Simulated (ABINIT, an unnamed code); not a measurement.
**TePb (Fm-3m): response to strain, field and displacements**

How stiff is TePb (Fm-3m), and how do its ions respond?

Method: DFT LDA, scalar-relativistic, plane waves, JTH PAW pseudopotentials, in ABINIT 10.8.3.

**What experiment says.**

“Correlated local dipoles in PbTe” (2017, arxiv:1709.02863) reports for PbTe, rocksalt, by single-crystal x-ray diffraction (melt-grown single-crystal fragment, about 42 um across, 125 K): lattice constant a (cubic lattice constant a at 125 K) 6.4397 ± 0.0001 Å.

For PbTe, rock salt (bulk crystal, 5 K), “Lattice Properties of PbX (X = S, Se, Te): Experimental Studies and ab initio Calculations Including Spin-Orbit Effects” (2008, arxiv:0808.3152) quotes earlier work: infrared mode (TO at Gamma) 18 cm⁻¹ [soft, strongly anharmonic mode near a ferroelectric instability].

## Step 1: Set-up

It takes space group Fm-3m (No. 225, cubic). The conventional cell has a = 6.381 Å, b = 6.381 Å, c = 6.381 Å, α = 90.00°, β = 90.00°, γ = 90.00°. Nearest to Te lie 6 Pb at 3.19 Å. Nearest to Pb lie 6 Te at 3.19 Å. Farther neighbours and most contacts between anions are not listed.

## Step 2: Relaxing the cell and atoms

The harmonic expansion needs vanishing forces, and a free crystal bears no stress, so cell and atoms are brought to rest. Stress is more sensitive to the basis than forces are: the last 3 Ha under the cutoff are smoothed with ecutsm.

The starting cell comes from a relaxation made beforehand in the unnamed code (LDA, PAW).

relax.abi

```
# relaxation
ionmov 2
optcell 2
dilatmx 1.08
ntime 40
tolmxf 1.0d-05
tolvrs 1.0d-14
prtwf 0
prtden 0
chksymtnons 0

# basis, mesh and filling
ecut 24.0
ecutsm 3.0
pawecutdg 48.0
ngkpt 8 8 8
nshiftk 1
shiftk 0.0 0.0 0.0
istwfk *1
occopt 1
nband 10
nstep 100
diemac 9.0
prtebands 0
prtgsr 0

# cell and atoms
acell 8.526683879 8.526683879 8.526683879
rprim 
    -0.7071067812 0.0 0.7071067812
    0.0 0.7071067812 0.7071067812
    -0.7071067812 0.7071067812 0.0
ntypat 2
znucl 52 82
natom 2
typat 1 2
xred 
    0.5 0.5 0.5
    0.0 0.0 0.0
pp_dirpath "./pseudo"
pseudos "Te.xml, Pb.xml"
```

Command:

```bash
OMP_NUM_THREADS=1 mpirun -n 4 abinit relax.abi > relax.log
```

Numbers of over 12 decimals in the logs are rounded to 6 here.

relax.abo, the main output file:

```text
[banners, grids, parts of the stress and lines that vanish by symmetry left out]
- input  file    -> relax.abi
- output file    -> relax.abo
- root for input  files -> relaxi
[...]
Symmetries : space group Fm -3 m (#225); Bravais cF (face-center cubic)
[...]
mpw =        3138          nfft =       91125          nkpt =          29
[...]
== DATASET  1 ==================================================================
[...]
cutoff_energies: {ecut:  24.0, pawecutdg:  48.0, }
[...]
ETOT  1  -67.581619053118    -6.758E+01 5.293E+00 1.021E+01
 ETOT  2  -69.878212923097    -2.297E+00 6.578E-01 1.109E+01
 ETOT  3  -69.865986304303     1.223E-02 2.595E-02 3.615E+00
 ETOT  4  -69.857532964679     8.453E-03 2.249E-03 9.013E-01
 ETOT  5  -69.856281174353     1.252E-03 3.269E-04 4.275E-01
[...]
At SCF step   23       nres2   =  8.45E-16 < tolvrs=  1.00E-14 =>converged.
[...]
sigma(1 1)=  9.04702477E-07  sigma(3 2)=  0.00000000E+00
  sigma(2 2)=  9.04702477E-07  sigma(3 1)=  0.00000000E+00
  sigma(3 3)=  9.04702477E-07  sigma(2 1)=  0.00000000E+00
[...]
convergence: {deltae: -3.979E-13, res2:  8.448E-16, residm:  2.718E-11, diffor: null, }
etotal    :  -6.98547548E+01
[...]
ETOT  1  -69.854754913848    -6.985E+01 1.109E-06 2.965E-05
[...]
At SCF step   11       nres2   =  9.95E-17 < tolvrs=  1.00E-14 =>converged.
[...]
sigma(1 1)=  7.69297435E-07  sigma(3 2)=  0.00000000E+00
  sigma(2 2)=  7.69297435E-07  sigma(3 1)=  0.00000000E+00
  sigma(3 3)=  7.69297435E-07  sigma(2 1)=  0.00000000E+00
[...]
convergence: {deltae: -3.979E-13, res2:  9.945E-17, residm:  4.423E-14, diffor: null, }
etotal    :  -6.98547548E+01
[...]
ETOT  1  -69.854758246975    -6.985E+01 1.892E-05 9.561E-04
[...]
ETOT 10  -69.854754887470    -1.222E-12 9.751E-14 2.636E-13
 ETOT 11  -69.854754887471    -1.364E-12 3.384E-15 2.610E-15
 At SCF step   11       nres2   =  2.61E-15 < tolvrs=  1.00E-14 =>converged.
[...]
sigma(1 1)= -7.72771642E-10  sigma(3 2)=  0.00000000E+00
  sigma(2 2)= -7.72771642E-10  sigma(3 1)=  0.00000000E+00
  sigma(3 3)= -7.72771640E-10  sigma(2 1)=  0.00000000E+00
[...]
convergence: {deltae: -1.364E-12, res2:  2.610E-15, residm:  3.384E-15, diffor: null, }
etotal    :  -6.98547549E+01
[...]
At Broyd/MD step   3, gradients are converged :
[...]
sigma(1 1)= -7.72771642E-10  sigma(3 2)=  0.00000000E+00
  sigma(2 2)= -7.72771642E-10  sigma(3 1)=  0.00000000E+00
  sigma(3 3)= -7.72771640E-10  sigma(2 1)=  0.00000000E+00
[...]
- sigma(1 1)= -2.27357266E-05  sigma(3 2)=  0.00000000E+00
- sigma(2 2)= -2.27357266E-05  sigma(3 1)=  0.00000000E+00
- sigma(3 3)= -2.27357266E-05  sigma(2 1)=  0.00000000E+00
[...]
fcart     -0.0000000000E+00 -0.0000000000E+00 -0.0000000000E+00
           strten     -7.7277164182E-10 -7.7277164182E-10 -7.7277164008E-10
================================================================================

[key lines of the parts left out:]
pressure_GPa:   2.2736E-05
Total energy DC (eV): -7.52663227862752E+05
```

Wall time 52 s (4 MPI ranks of Arm Neoverse V1, shared host).

Little changed from the start: no atom moved by 0.005 Å and no cell edge by 0.1 %.

Read from the output:

```
volume per atom : 32.46 Å³
pressure        : 2.27e-5 GPa
```

## Step 3: Self-consistent run for the response

The response is built on these wavefunctions, so the potential is converged far more tightly than an energy would need. The mesh is shifted off Γ, since shifted meshes converge sums over the zone faster. ecutsm smooths the kinetic energy at the cutoff, which the strain response needs since the basis changes with the cell.

gs.abi

```
# ground state
tolvrs 1.0d-16
prtden 1
prtwf 1

# basis, mesh and filling
ecut 24.0
ecutsm 3.0
pawecutdg 48.0
ngkpt 6 6 6
nshiftk 4
shiftk 
    0.5 0.5 0.5
    0.5 0.0 0.0
    0.0 0.5 0.0
    0.0 0.0 0.5
istwfk *1
occopt 1
nband 10
nstep 100
diemac 9.0
prtebands 0
prtgsr 0

# cell and atoms
acell 8.52513835 8.52513835 8.52513835
rprim 
    -0.7071067812 0.0 0.7071067812
    0.0 0.7071067812 0.7071067812
    -0.7071067812 0.7071067812 0.0
ntypat 2
znucl 52 82
natom 2
typat 1 2
xred 
    0.5 0.5 0.5
    0.0 0.0 0.0
pp_dirpath "./pseudo"
pseudos "Te.xml, Pb.xml"
```

Command:

```bash
OMP_NUM_THREADS=1 mpirun -n 4 abinit gs.abi > gs.log
```

gs.abo, the main output file:

```text
[banners, grids, parts of the stress and lines that vanish by symmetry left out]
- input  file    -> gs.abi
- output file    -> gs.abo
- root for input  files -> gsi
[...]
Symmetries : space group Fm -3 m (#225); Bravais cF (face-center cubic)
[...]
mpw =        2476          nfft =       64000          nkpt =          28
[...]
== DATASET  1 ==================================================================
[...]
cutoff_energies: {ecut:  24.0, pawecutdg:  48.0, }
[...]
ETOT  1  -67.864569888218    -6.786E+01 8.442E+00 5.006E+00
 ETOT  2  -69.864609869983    -2.000E+00 7.179E-01 5.633E+00
 ETOT  3  -69.861301868376     3.308E-03 2.477E-02 1.703E+00
 ETOT  4  -69.856325676884     4.976E-03 3.666E-03 4.114E-01
 ETOT  5  -69.855502485659     8.232E-04 2.301E-04 1.629E-01
[...]
ETOT 23  -69.854780117100     2.103E-12 1.152E-16 1.211E-16
 ETOT 24  -69.854780117100     1.563E-13 1.034E-16 8.717E-18
 At SCF step   24       nres2   =  8.72E-18 < tolvrs=  1.00E-16 =>converged.
[...]
sigma(1 1)=  8.52944259E-07  sigma(3 2)=  0.00000000E+00
  sigma(2 2)=  8.52944259E-07  sigma(3 1)=  0.00000000E+00
  sigma(3 3)=  8.52944259E-07  sigma(2 1)=  0.00000000E+00
[...]
convergence: {deltae:  1.563E-13, res2:  8.717E-18, residm:  1.034E-16, diffor: null, }
etotal    :  -6.98547801E+01
[...]
sigma(1 1)=  8.52944259E-07  sigma(3 2)=  0.00000000E+00
  sigma(2 2)=  8.52944259E-07  sigma(3 1)=  0.00000000E+00
  sigma(3 3)=  8.52944259E-07  sigma(2 1)=  0.00000000E+00
[...]
- sigma(1 1)=  2.50944865E-02  sigma(3 2)=  0.00000000E+00
- sigma(2 2)=  2.50944865E-02  sigma(3 1)=  0.00000000E+00
- sigma(3 3)=  2.50944865E-02  sigma(2 1)=  0.00000000E+00
[...]
fcart     -0.0000000000E+00 -0.0000000000E+00 -0.0000000000E+00
           strten      8.5294425905E-07  8.5294425905E-07  8.5294425905E-07
================================================================================

[key lines of the parts left out:]
pressure_GPa:  -2.5094E-02
Total energy DC (eV): -7.52663228549285E+05
```

The job ended after 18 s (4 MPI ranks).

Read from the output:

| Property | Result |
| --- | --- |
| pressure | -0.02509 GPa |

The cell stands at -0.025 GPa, close enough for phonons.

## Step 4: Empty bands

Empty bands on the ground state's density check that the gap assumed so far is there in this cell.

gap.abi

```
# empty bands on the ground state's density
iscf -2
getden_filepath "gso_DEN"
tolwfr 1.0d-12
nbdbuf 2
prtwf 0

# basis, mesh and filling
ecut 24.0
ecutsm 3.0
pawecutdg 48.0
ngkpt 8 8 8
nshiftk 1
shiftk 0.0 0.0 0.0
istwfk *1
occopt 1
nband 14
nstep 100
diemac 9.0
prtebands 0
prtgsr 0

# cell and atoms
acell 8.52513835 8.52513835 8.52513835
rprim 
    -0.7071067812 0.0 0.7071067812
    0.0 0.7071067812 0.7071067812
    -0.7071067812 0.7071067812 0.0
ntypat 2
znucl 52 82
natom 2
typat 1 2
xred 
    0.5 0.5 0.5
    0.0 0.0 0.0
pp_dirpath "./pseudo"
pseudos "Te.xml, Pb.xml"
```

Command:

```bash
OMP_NUM_THREADS=1 mpirun -n 4 abinit gap.abi > gap.log
```

gap.abo, the main output file:

```text
[banners, grids, parts of the stress and lines that vanish by symmetry left out]
- input  file    -> gap.abi
- output file    -> gap.abo
- root for input  files -> gapi
[...]
Symmetries : space group Fm -3 m (#225); Bravais cF (face-center cubic)
[...]
mpw =        2481          nfft =       64000          nkpt =          29
[...]
== DATASET  1 ==================================================================
[...]
cutoff_energies: {ecut:  24.0, pawecutdg:  48.0, }
[...]
-outvars: echo values of variables after computation
            acell      8.5251383500E+00  8.5251383500E+00  8.5251383500E+00 Bohr
================================================================================
```

Run time: 11 s. Hardware: 4 MPI ranks; 43 s of CPU time.

This step gave:

| Property | Result |
| --- | --- |
| gap on the k-mesh | 0.5459 eV |

In this cell the gap on the mesh is 0.55 eV, direct, so fixed occupations hold.

## Step 5: Zone-centre response

The derivative of the wavefunctions by k comes first, since the response to a field is built on it; then the field and the displacements that symmetry doesn't supply are solved at q = 0. Strain perturbations add the elastic tensor; with an inversion centre the piezoelectric one vanishes.

It reads the wavefunctions written in step 3.

dfpt_gamma.abi

```
ndtset 2

# common to the responses
getwfk_filepath "gso_WFK"
kptopt 2
nqpt 1
qpt 0.0 0.0 0.0
asr 0
chneut 0

# d/dk
rfelfd1 2
rfdir1 1 1 1
iscf1 -3
tolwfr1 1.0d-20

# displacements, field, strain
rfphon2 1
rfatpol2 1 2
rfdir2 1 1 1
rfelfd2 3
getddk2 1
rfstrs2 3
tolvrs2 1.0d-10
prtwf2 0

# basis, mesh and filling
ecut 24.0
ecutsm 3.0
pawecutdg 48.0
ngkpt 6 6 6
nshiftk 4
shiftk 
    0.5 0.5 0.5
    0.5 0.0 0.0
    0.0 0.5 0.0
    0.0 0.0 0.5
istwfk *1
occopt 1
nband 10
nstep 100
diemac 9.0
prtebands 0
prtgsr 0

# cell and atoms
acell 8.52513835 8.52513835 8.52513835
rprim 
    -0.7071067812 0.0 0.7071067812
    0.0 0.7071067812 0.7071067812
    -0.7071067812 0.7071067812 0.0
ntypat 2
znucl 52 82
natom 2
typat 1 2
xred 
    0.5 0.5 0.5
    0.0 0.0 0.0
pp_dirpath "./pseudo"
pseudos "Te.xml, Pb.xml"
```

Command:

```bash
OMP_NUM_THREADS=1 mpirun -n 4 abinit dfpt_gamma.abi > dfpt_gamma.log
```

dfpt_gamma.abo, the main output file:

```text
[banners, grids, parts of the stress and lines that vanish by symmetry left out]
- input  file    -> dfpt_gamma.abi
- output file    -> dfpt_gamma.abo
- root for input  files -> dfpt_gammai
[...]
DATASET    1 : space group Fm -3 m (#225); Bravais cF (face-center cubic)
[...]
nfft =       64000          nkpt =         432
[...]
DATASET    2 : space group Fm -3 m (#225); Bravais cF (face-center cubic)
[...]
nfft =       64000          nkpt =         432
[...]
== DATASET  1 ==================================================================
[...]
cutoff_energies: {ecut:  24.0, pawecutdg:  48.0, }
[...]
Perturbation : derivative vs k along direction   1
[...]
-ETOT  1  -17.465961744672     -1.747E+01 2.128E+00 0.000E+00
 ETOT  2  -17.606992559652     -1.410E-01 8.611E-02 0.000E+00
 ETOT  3  -17.612201247880     -5.209E-03 6.839E-03 0.000E+00
 ETOT  4  -17.612597777075     -3.965E-04 1.249E-03 0.000E+00
 ETOT  5  -17.612640412914     -4.264E-05 1.693E-04 0.000E+00
[...]
At SCF step   30   max residual=  9.98E-21 < tolwfr=  1.00E-20 =>converged.
[...]
Perturbation : derivative vs k along direction   2
[...]
-ETOT  1  -17.465961744536     -1.747E+01 2.128E+00 0.000E+00
[...]
At SCF step   30   max residual=  9.98E-21 < tolwfr=  1.00E-20 =>converged.
[...]
Perturbation : derivative vs k along direction   3
[...]
-ETOT  1  -17.465961744400     -1.747E+01 2.128E+00 0.000E+00
[...]
At SCF step   30   max residual=  9.98E-21 < tolwfr=  1.00E-20 =>converged.
[...]
== DATASET  2 ==================================================================
[...]
cutoff_energies: {ecut:  24.0, pawecutdg:  48.0, }
[...]
Perturbation : displacement of atom   1   along direction   1
[...]
-ETOT  1   49.559075113237     -7.967E+01 1.403E+01 4.168E+05
[...]
At SCF step   13       vres2   =  2.77E-11 < tolvrs=  1.00E-10 =>converged.
[...]
Perturbation : displacement of atom   2   along direction   1
[...]
-ETOT  1   1546.4296398006      2.582E+03 5.495E+01 1.166E+07
[...]
At SCF step   17       vres2   =  3.03E-12 < tolvrs=  1.00E-10 =>converged.
[...]
Perturbation : homogeneous electric field along direction   1
[...]
-ETOT  1  -894.64973498046     -8.946E+02 1.049E+02 1.287E+05
[...]
At SCF step   17       vres2   =  3.44E-11 < tolvrs=  1.00E-10 =>converged.
[...]
-ETOT  1   16.185291684634     -2.772E+01 7.179E+01 6.384E+04
[...]
At SCF step   13       vres2   =  6.30E-11 < tolvrs=  1.00E-10 =>converged.
[...]
-ETOT  1   16.185618397078     -2.772E+01 7.485E+01 6.384E+04
[...]
-ETOT  1   16.190076942097     -2.771E+01 7.179E+01 6.385E+04
[...]
-ETOT  1  0.640556      1.237E+01 3.616E+00 2.420E+03
[...]
-ETOT  1  0.640613      1.237E+01 3.579E+00 2.420E+03
[...]
At SCF step   14       vres2   =  5.51E-12 < tolvrs=  1.00E-10 =>converged.
[...]
-ETOT  1  0.640544      1.237E+01 3.579E+00 2.420E+03
[...]
ETOT 13  0.238602     -1.086E-11 1.121E-10 1.170E-10
 ETOT 14  0.238602     -1.961E-12 1.687E-11 5.084E-12
 At SCF step   14       vres2   =  5.08E-12 < tolvrs=  1.00E-10 =>converged.
[...]
Dielectric tensor, in cartesian coordinates,
[...]
1    4   1    4        33.4478986044        -0.0000000000
   1    4   2    4         0.0000000000        -0.0000000000
   1    4   3    4         0.0000000000        -0.0000000000
   2    4   1    4         0.0000000000        -0.0000000000
   2    4   2    4        33.4478986044        -0.0000000000
   2    4   3    4        -0.0000000000        -0.0000000000
   3    4   1    4         0.0000000000        -0.0000000000
   3    4   2    4        -0.0000000000        -0.0000000000
   3    4   3    4        33.4478986044        -0.0000000000
  Effective charges, in cartesian coordinates,
[...]
1    1   1    4        -6.0036770606         0.0000000000
   2    1   1    4         0.0000000000         0.0000000000
   3    1   1    4        -0.0000000000         0.0000000000
   1    2   1    4         6.0306408070         0.0000000000
   2    2   1    4         0.0000000000         0.0000000000
[...]
Effective charges, in cartesian coordinates,
[...]
Rigid-atom elastic tensor , in cartesian coordinates,
[...]
Rigid-atom proper piezoelectric tensor, in cartesian coordinates,
[...]
2    4   2    6        -0.0000000000         0.0000000000
   2    4   3    6        -0.0000000000         0.0000000000
   3    4   1    5         0.0000000000         0.0000000000
   3    4   2    5         0.0000000000         0.0000000000
   3    4   3    5        -0.0000000000         0.0000000000
   3    4   1    6        -0.0000000000         0.0000000000
   3    4   2    6         0.0000000000         0.0000000000
   3    4   3    6         0.0000000000         0.0000000000
  Warning: The rigid-atom proper piezoelectric tensor
[...]
Phonon wavevector (reduced coordinates) :  0.00000  0.00000  0.00000
 Phonon energies in Hartree :
[...]
Phonon frequencies in cm-1    :
- -5.668359E+00 -5.668359E+00 -5.668358E+00  4.616411E+01  4.616411E+01
-  4.616411E+01
  Phonon at Gamma, with non-analyticity in the
[...]
Phonon energies in Hartree :
[...]
Phonon frequencies in cm-1    :
- -5.668359E+00 -5.668359E+00 -5.665753E+00  4.616411E+01  4.616411E+01
-  1.118455E+02
  Phonon at Gamma, with non-analyticity in the
[...]
Phonon energies in Hartree :
[...]
Phonon frequencies in cm-1    :
- -5.668359E+00 -5.668358E+00 -5.665753E+00  4.616411E+01  4.616411E+01
-  1.118455E+02
  Phonon at Gamma, with non-analyticity in the
[...]
Phonon energies in Hartree :
[...]
Phonon frequencies in cm-1    :
- -5.668359E+00 -5.668358E+00 -5.665753E+00  4.616411E+01  4.616411E+01
-  1.118455E+02
[...]
fcart2     0.0000000000E+00  0.0000000000E+00  0.0000000000E+00
           strten2     0.0000000000E+00  0.0000000000E+00  0.0000000000E+00
================================================================================
```

Elapsed: 22 min, on 4 MPI ranks.

Numbers from this step:

| Property | Result |
| --- | --- |
| miss of the charge sum rule | 0.02696 e |
| largest acoustic frequency at the zone centre before the sum rule | -5.67 cm⁻¹ |
| highest optical zone-centre mode (no LO-TO term) | 46.16 cm⁻¹ |
| lowest optical zone-centre mode | 46.16 cm⁻¹ |
| mean high-frequency dielectric constant | 33.45 |
| largest Born charge in size (third of the trace) | 6.031 e |

Born charge (rows field, columns displacement), before the sum rule (e), principal values of the symmetric part by kind of site:

| atom | atoms with these values | low | middle | high | mean |
| --- | --- | --- | --- | --- | --- |
| Te1 | 1 | -6.00 | -6.00 | -6.00 | -6.00 |
| Pb2 | 1 | 6.03 | 6.03 | 6.03 | 6.03 |

In full for Te1:

```
-6.00  0.00  0.00
 0.00 -6.00  0.00
 0.00  0.00 -6.00
```

High-frequency dielectric tensor:

```
33.45  0.00  0.00
 0.00 33.45  0.00
 0.00  0.00 33.45
```

The acoustic modes at Γ come out as far as 5.7 cm⁻¹ from zero, where they should vanish, a small numerical error; the Born charges miss their sum rule by 0.027 e, which is fair.

(Continued in part 2 of 3.)

[Host names and launcher messages were left out of these logs when they were recorded.]

[Logs are printed without paths, hosts, clocks, repeated set-up lines and the standing remarks that a program may print on its own settings, such as how far it seeks lower states.]

[Hosts, paths, dates, database ids (printed as entryN), source tags and the programs' standing remarks are cut or masked in the printed files.]
